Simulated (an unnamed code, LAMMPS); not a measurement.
**Liquid mixture of sulfolane and H2O at 440 K (192 atoms): cost and accuracy of settings**

One fixed geometry of liquid mixture of sulfolane and H2O at 440 K (192 atoms) is solved on a ladder of settings. A setting counts as converged where the r.m.s. difference of forces stays under 1 % of the r.m.s. force.

Program: the unnamed code. Level of theory: Kohn-Sham DFT, PBE+D3(BJ), PAW (set soft_2), plane waves. Results are calculated unless marked as measured.

### 1. Starting point

The cell holds 192 atoms: 28 O, 12 S, 48 C and 104 H. Its edges and angles: a = 13.149 Å, b = 13.149 Å, c = 13.149 Å, α = 90.0°, β = 90.0°, γ = 90.0°. 12 sulfolane, 4 H2O placed at random, at 1.11 g/cm³; overlaps pushed apart, then 10 ps at 490 K with MMFF94 bonds, angles, torsions, charges and radii (Halgren, J. Comput. Chem. 17, 490 (1996)) in harmonic and 12-6 forms; SPC/E water (Berendsen, Grigera and Straatsma, J. Phys. Chem. 91, 6269 (1987)). Snapshot after 20 ps at 440 K and fixed volume.

What the set-up can't give: The network of contacts between molecules at the start is that of the classical potential that made the cell, and needn't be the one that DFT or experiment would give. The density was typed from a rule of thumb and may lie off the real one at this temperature. Sampling is at Γ alone, for a cell whose shortest periodic width is 13 Å.

### 2. The classical run that made the cell

A classical potential supplies the starting structure, since it reaches far longer times than DFT.

This step: classical MD, MMFF94 bonds, angles, torsions, charges and radii (Halgren, J. Comput. Chem. 17, 490 (1996)) in harmonic and 12-6 forms; SPC/E water (Berendsen, Grigera and Straatsma, J. Phys. Chem. 91, 6269 (1987)) (LAMMPS 22 Jul 2025 - Update 4).

in.lmp reads:

```
# liquid mixture of sulfolane and H2O
units real
atom_style full
boundary p p p
bond_style harmonic
angle_style harmonic
dihedral_style opls
improper_style harmonic
special_bonds lj 0 0 0.5 coul 0 0 0.75
read_data data.lmp
neigh_modify delay 0 every 1 check yes one 4000
comm_modify cutoff 12.0
timestep 0.5
thermo_style custom step time temp pe press density
thermo_modify norm yes
# push overlapping molecules apart
pair_style soft 2.6
pair_coeff * * 0.0
variable a equal ramp(1,60)
fix ad all adapt 1 pair soft a * * v_a
velocity all create 490 5276 mom yes dist gaussian
fix lim all nve/limit 0.03
fix lan all langevin 490 490 50 5277 zero yes
thermo 1000
run 3000 post no
unfix ad
pair_style lj/cut/coul/long 9.0
pair_modify mix arithmetic tail yes
pair_coeff 1 1 0.0763 3.0960   # O
pair_coeff 2 2 0.2681 3.4180   # S
pair_coeff 3 3 0.0678 3.3680   # C
pair_coeff 4 4 0.0216 2.5400   # H
pair_coeff 5 5 0.1553 3.1660   # O
pair_coeff 6 6 0.0000 1.0000   # H
# [... 19 lines left out ...]
compute msd all msd com yes
thermo 5000
fix md all nvt temp 440 440 100
run 20000 post no
print "== T440: mean square displacement over the hold $(c_msd[4]:%.2f) A^2"
unfix md
uncompute msd
write_dump all custom T440.dump id type xs ys zs modify sort id
```

Run with:

```console
$ lmp -in in.lmp -log none -nocite
```

Numbers of over 12 decimals in the logs are rounded to 6 here.

Output:

```text
LAMMPS (22 Jul 2025 - Update 4)
Reading data file ...
  orthogonal box = (0 0 0) to (13.14856 13.14856 13.14856)
  192 atoms
  orthogonal box = (0 0 0) to (13.14856 13.14856 13.14856)
  188 bonds
  364 angles
  492 dihedrals
   Step          Time           Temp          PotEng         Press         Density
         0   0              490            0.36212931    -1093.6971      1.1060004
      1000   500            452.5123       1.6695078      17272.319      1.1060004
      2000   1000           460.122        1.5172681      19507.16       1.1060004
      3000   1500           446.03078      1.5558981      19547.432      1.1060004
3000 steps with 192 atoms
PPPM initialization ...
  G vector (1/distance) = 0.29851005
  grid = 8 8 8
  estimated relative force accuracy = 3.0315198e-05
   Step          Time           Temp          PotEng         Press         Density
[... 14 lines left out ...]
      2000   1000           458.47611      0.44841203     678.92151      1.1060004
2000 steps with 192 atoms
   Step          Time           Temp          PotEng         Press         Density
      2000   1000           468.28308      0.4158568     -3874.7944      1.1060004
[... 5 lines left out ...]
10000 steps with 192 atoms
   Step          Time           Temp          PotEng         Press         Density
[... 4 lines left out ...]
5000 steps with 192 atoms
   Step          Time           Temp          PotEng         Press         Density
[... 2 lines left out ...]
     25000   24000          497.85649      0.19786284     968.32232      1.1060004
     30000   29000          390.32187      0.27583688     6810.8387      1.1060004
     35000   34000          389.62947      0.25942703    -2689.6969      1.1060004
     37000   36000          463.2643       0.36827968     10492.917      1.1060004
20000 steps with 192 atoms
== T440: mean square displacement over the hold 11.06 A^2
```

The input also reads data.lmp (atoms, bonds and types; not printed here).

### 3. Plane-wave single point

The first run fixes the reference, at a cutoff of 420 eV.

input.yaml reads:

```yaml
crystal:
  lattice:
    - [13.14856, 0.0, 0.0]
    - [0.0, 13.14856, 0.0]
    - [0.0, 0.0, 13.14856]
  atoms:
    - { symbol: O, position: [0.40239, 0.26098, 0.99351] }
    - { symbol: S, position: [0.41992, 0.18673, 0.90926] }
    - { symbol: O, position: [0.5204, 0.15668, 0.88084] }
    - { symbol: C, position: [0.35903, 0.22721, 0.79571] }
    - { symbol: C, position: [0.26698, 0.15771, 0.77634] }
    - { symbol: C, position: [0.29157, 0.05495, 0.83027] }
    - { symbol: C, position: [0.3491, 0.07447, 0.9275] }
    - { symbol: H, position: [0.33784, 0.30967, 0.80231] }
    - { symbol: H, position: [0.41448, 0.2117, 0.73934] }
    - { symbol: H, position: [0.23893, 0.15106, 0.69796] }
    - { symbol: H, position: [0.20361, 0.18842, 0.81989] }
    - { symbol: H, position: [0.23216, 0.01341, 0.85475] }
    - { symbol: H, position: [0.33773, 0.01462, 0.7783] }
    - { symbol: H, position: [0.39401, 0.01766, 0.95046] }
    - { symbol: H, position: [0.30059, 0.09897, 0.99098] }
    - { symbol: O, position: [0.57828, 0.70179, 0.03782] }
    - { symbol: S, position: [0.62229, 0.66258, 0.12946] }
    - { symbol: O, position: [0.5743, 0.6902, 0.22305] }
    - { symbol: C, position: [0.74777, 0.6847, 0.13517] }
    - { symbol: C, position: [0.79272, 0.5967, 0.07177] }
    - { symbol: C, position: [0.73578, 0.50575, 0.10809] }
    - { symbol: C, position: [0.62549, 0.52836, 0.1133] }
    - { symbol: H, position: [0.76742, 0.75219, 0.0933] }
    - { symbol: H, position: [0.77997, 0.6931, 0.21331] }
    - { symbol: H, position: [0.87471, 0.59914, 0.09042] }
    - { symbol: H, position: [0.78046, 0.62209, 0.98836] }
    - { symbol: H, position: [0.7491, 0.4423, 0.0646] }
    - { symbol: H, position: [0.76455, 0.48022, 0.18191] }
    - { symbol: H, position: [0.6055, 0.49988, 0.19195] }
    - { symbol: H, position: [0.57742, 0.50387, 0.04624] }
    - { symbol: O, position: [0.60874, 0.73108, 0.54753] }
    - { symbol: S, position: [0.6531, 0.8265, 0.57463] }
    [... 154 atom lines left out ...]
    - { symbol: O, position: [0.11286, 0.93606, 0.72423] }
    - { symbol: H, position: [0.16205, 0.94801, 0.66746] }
    - { symbol: H, position: [0.09318, 0.00269, 0.75517] }
    - { symbol: O, position: [0.57754, 0.57136, 0.41526] }
    - { symbol: H, position: [0.58724, 0.62734, 0.46582] }
    - { symbol: H, position: [0.53345, 0.59595, 0.35838] }
kpoints:
  mp_grid: { grid: [1, 1, 1] }
hamiltonian:
  xc: pbe
  dispersion: d3bj
scf:
  occupations: { method: fixed }
output:
  forces: true
  stress: true
  populations: true
  dos:
    method: { smearing: { sigma: 0.15 } }
    de: 0.1
    projected: { site_lists: { C: [C], H: [H], O: [O], S: [S] } }
  eigenvalues: true
  write_density: true
  write_potential: true
  volumetric_format: npy
  elf: true
```

Run with:

```console
$ dft run input.yaml --threads 8 --pin off --max-ram 15872MiB --backend cpu --events-out ev --progress --plain --runs-dir out
```

Output:

```text
Engine: dft, x86_64-unknown-linux-gnu
Pseudopotentials: kind: paw
Pseudopotential: O, paw, valence charge 6, recommended cutoff 420 eV (normal), O.paw
Pseudopotential: S, paw, valence charge 6, recommended cutoff 420 eV (normal), S.paw
Pseudopotential: C, paw, valence charge 4, recommended cutoff 420 eV (normal), C.paw
Pseudopotential: H, paw, valence charge 1, recommended cutoff 420 eV (normal), H.paw
[... 5 lines on functional and potentials left out ...]
Crystal: 192 atoms, lattice volume = 2273.184 Å³
Basis set: ecut = 420 eV, 44299 PW (Γ), exchange–correlation on 180×180×180 points (8 copies of the dense FFT grid, shifted against one another)
Bands: 460, of which v1, the nominal top of the filled ones, is band 268 counted from 1 (267 counted from 0)
Symmetry: 1 space group operations
Space group: P1 (ITA 1), of the structure as read, at distance tolerance 1.3e-4 Å
k-points: 1
[... 9 lines on functional and potentials left out ...]
Initial density: superposition of atomic densities (neutral atoms: chi_scale 0, normalization atom), corrected by the library's trained network
Initial wavefunctions: pseudopotential atomic-orbital guess
Functional: x = pbe(κ = 0.804, μ = 0.219515), c = pbe(β = 0.066725)
SCF iter   1: F=—  HF=-40408.974825 eV  |F-HF|=—  |Δ(HF+E_count)|=         —  Δρ=6.78e-3  dr2=1.27e0  ethr=1.77e-3  ⟨swp⟩=5.0  Hψ=1742  notcnv=0  defer=188
preconditioner: auto → Resta (q_TF=auto, 2.144 Å⁻¹)  ε∞=2.4  [insulator: Δε(μ)=4.718 eV  Ē_g=15.146 eV  n_scr=388 (ndim 8)  ℏωp=17.6 eV  f_vac=0.303  ε∞_Penn≈2.4]
SCF iter   2: F=—  HF=-40408.631622 eV  |F-HF|=—  |Δ(HF+E_count)|=   3.43e-1  Δρ=3.80e-3  dr2=2.43e-1  ethr=2.38e-4  ⟨swp⟩=2.0  Hψ=784  notcnv=0  defer=190
SCF iter   3: F=—  HF=-40408.610691 eV  |F-HF|=—  |Δ(HF+E_count)|=   2.09e-2  Δρ=1.45e-3  dr2=6.49e-2  ethr=4.53e-5  ⟨swp⟩=3.0  Hψ=544  notcnv=0  defer=190
SCF iter   4: F=—  HF=-40408.608534 eV  |F-HF|=—  |Δ(HF+E_count)|=   2.16e-3  Δρ=6.03e-4  dr2=1.23e-2  ethr=1.21e-5  ⟨swp⟩=3.0  Hψ=404  notcnv=0  defer=190
SCF iter   5: F=—  HF=-40408.606784 eV  |F-HF|=—  |Δ(HF+E_count)|=   1.75e-3  Δρ=2.65e-4  dr2=2.08e-3  ethr=2.30e-6  ⟨swp⟩=3.0  Hψ=538  notcnv=0  defer=190
SCF iter   6: F=—  HF=-40408.606306 eV  |F-HF|=—  |Δ(HF+E_count)|=   4.78e-4  Δρ=1.07e-4  dr2=2.97e-4  ethr=3.88e-7  ⟨swp⟩=2.0  Hψ=540  notcnv=0  defer=190
SCF iter   7: F=—  HF=-40408.606238 eV  |F-HF|=—  |Δ(HF+E_count)|=   6.85e-5  Δρ=2.94e-5  dr2=2.53e-5  ethr=5.54e-8  ⟨swp⟩=2.0  Hψ=792  notcnv=0  defer=190
SCF iter   8: F=—  HF=-40408.606754 eV  |F-HF|=—  |Δ(HF+E_count)|=   5.16e-4  Δρ=1.72e-5  dr2=6.69e-6  ethr=4.72e-9  ⟨swp⟩=2.0  Hψ=544  notcnv=0  defer=189
SCF iter   9: F=—  HF=-40408.606752 eV  |F-HF|=—  |Δ(HF+E_count)|=   1.47e-6  Δρ=5.86e-6  dr2=8.09e-7  ethr=1.25e-9  ⟨swp⟩=2.0  Hψ=542  notcnv=0  defer=189
SCF iter  10: F=—  HF=-40408.606752 eV  |F-HF|=—  |Δ(HF+E_count)|=   3.63e-8  Δρ=2.32e-6  dr2=1.29e-7  ethr=1.51e-10  ⟨swp⟩=2.0  Hψ=540  notcnv=0  defer=189
SCF iter  11: F=-40408.606752 eV  HF=-40408.606752 eV  |F-HF|=1.25e-8  |Δ(HF+E_count)|=   1.61e-8  Δρ=1.06e-6  dr2=2.60e-8  ethr=1.87e-11  ⟨swp⟩=22.0  Hψ=4546  notcnv=0
SCF 1 converged in 11 iterations: F = -40408.606752 eV  dr2 = 2.60e-8
  greatest PAW one-centre occupation: 0.882 electrons in one spin orbital (limit 2), on the O atom at site 135 (counted from 0), in its partial waves of l = 0
WARN: The input density's exchange-correlation potential varies sharply where the density is thin. Do not read a vacuum level from v_tot or v_xc, or from such a field of the output density. On a cell that repeats whose density bears no net charge and no dipole along the vacuum's axis use v_es (v_loc + v_h of the components); [...]
SCF converged after 11 iterations
Free energy (F): -40408.606752 eV
Harris-Foulkes:  -40408.606752 eV  (|F-HF|=1.25e-8)
Internal energy: -40408.606752 eV  (E = F + TS)
E sigma→0 (E₀):  -40408.606752 eV
Fermi energy:    -0.950432 eV
--- Per-component energies (eV) ---
  E_band       = -4344.690909
  E_kinetic    = 12234.769136
  E_local      = -42614.567855  (includes V_loc(G=0)·N_el)
  E_nonlocal   = 3156.169568
  E_hartree    = 16086.698643
  E_xc         = -6518.290923
  E_vxc        = -7806.840010  (∫ρ·V_xc dr)
  E_paw        = -16478.418995  (= ΣΔE_a)
  E_vpaw       = -1487.543638  (= ΣTr[D̂ρ^β])
  E_aug_tail   = -0.073814  (compensation charges beyond the density's cutoff)
  E_ewald      = -6264.640302
  E_disp       = -10.252209  (pairwise vdW)
  E_smearing   = -0.000000  (= −TS)
  E_closure    = 0.000000  (closes the sum)
  Σ components = -40408.606752   (vs F -40408.606752, Δ=0.00e0)
--- Forces (eV/Å), atoms counted from 1 ---
  atom   1  O      0.44771732    -1.01061120    -1.11885422
  atom   2  S     -1.51960130     1.45166657     1.14218562
  atom   3  O      2.54428579    -0.19355113    -0.16207480
  atom   4  C     -1.53249030     0.88421236    -0.30854077
  atom   5  C     -0.58151546    -0.10932421     1.86012440
  atom   6  C      2.27667236     2.46299541    -0.84457284
  atom   7  C     -2.54025019     3.36831384    -0.14236105
  atom   8  H      0.31865736    -0.84907021    -0.18634241
  atom   9  H      0.97541329     0.24980717    -0.98573816
  atom  10  H      0.51281070    -0.07667747    -0.02898512
  atom  11  H     -0.39469479     0.40221076    -0.01142172
  atom  12  H     -3.17548621    -1.93916212     0.25730706
  atom  13  H      0.82281780    -1.20004271    -0.67835586
  atom  14  H      2.58713094    -3.05377995     1.14969649
[...]
atom 191  H     -0.43638607    -0.40235362    -1.05858948
  atom 192  H      1.01073219     0.05935190     1.20499654
  max |Σ_I F_I| component: 7.20e-5 eV/Å
--- Stress (GPa, compression-positive) ---
        5.077690       0.610194      -0.362821
        0.610194       4.037187      -0.680470
       -0.362821      -0.680470       2.562458
  P = ⅓ Tr σ = 3.8924 GPa (38.924 kbar)
--- Band table (eV) ---
  k-point 0: bands = ["-23.3303", "-23.3085", "-23.1453", "-23.0441", [... 444 levels ...], "10.4292", "10.4634", "10.5191", "10.5350", "10.5662", "10.6217", "10.6415", "10.6632", "10.6790", "10.7397", "10.7568", "10.7778"]
--- Löwdin populations: 192 sites ---
  site symbol       q [e]
     0      O      6.7652
     1      S      3.9097
     2      O      6.7609
[...]
191      H      0.6141
  spilling = 0.018663 (of n_electrons = 536.000000)
```

It took 16 s on 8 threads of Intel Xeon at 2.60GHz (Ice Lake), shared host; peak memory 3.2 GiB.

The program notes that the exchange-correlation potential is rough where the density is thin.

Read from the output:

- free energy: -40408.6068 eV
- free energy per atom: -210.4615 eV/atom
- SCF cycles: 11
- pressure: 3.892 GPa
- r.m.s. force component: 1.171 eV/Å
- longest force: 5.758 eV/Å
- Fermi energy: -0.9504 eV
- gap (highest filled to lowest empty level): 4.707 eV
- spilling of the projection: 0.01866

The r.m.s. force component of 1.2 eV/Å and the pressure of 3.9 GPa set the scale for the differences below.

(Continued in part 2 of 3.)

[Logs are printed without paths, hosts, clocks, repeated set-up lines and the standing remarks that a program may print on its own settings, such as how far it seeks lower states.]

[Hosts, paths, dates, database ids (printed as entryN), source tags and the programs' standing remarks are cut or masked in the printed files.]

[The MMFF94 radii named for the starting cell were scaled by 0.96; in molecules described by MMFF94, hydrogen bound to N, O or S took a small fixed 12-6 site in their place.]
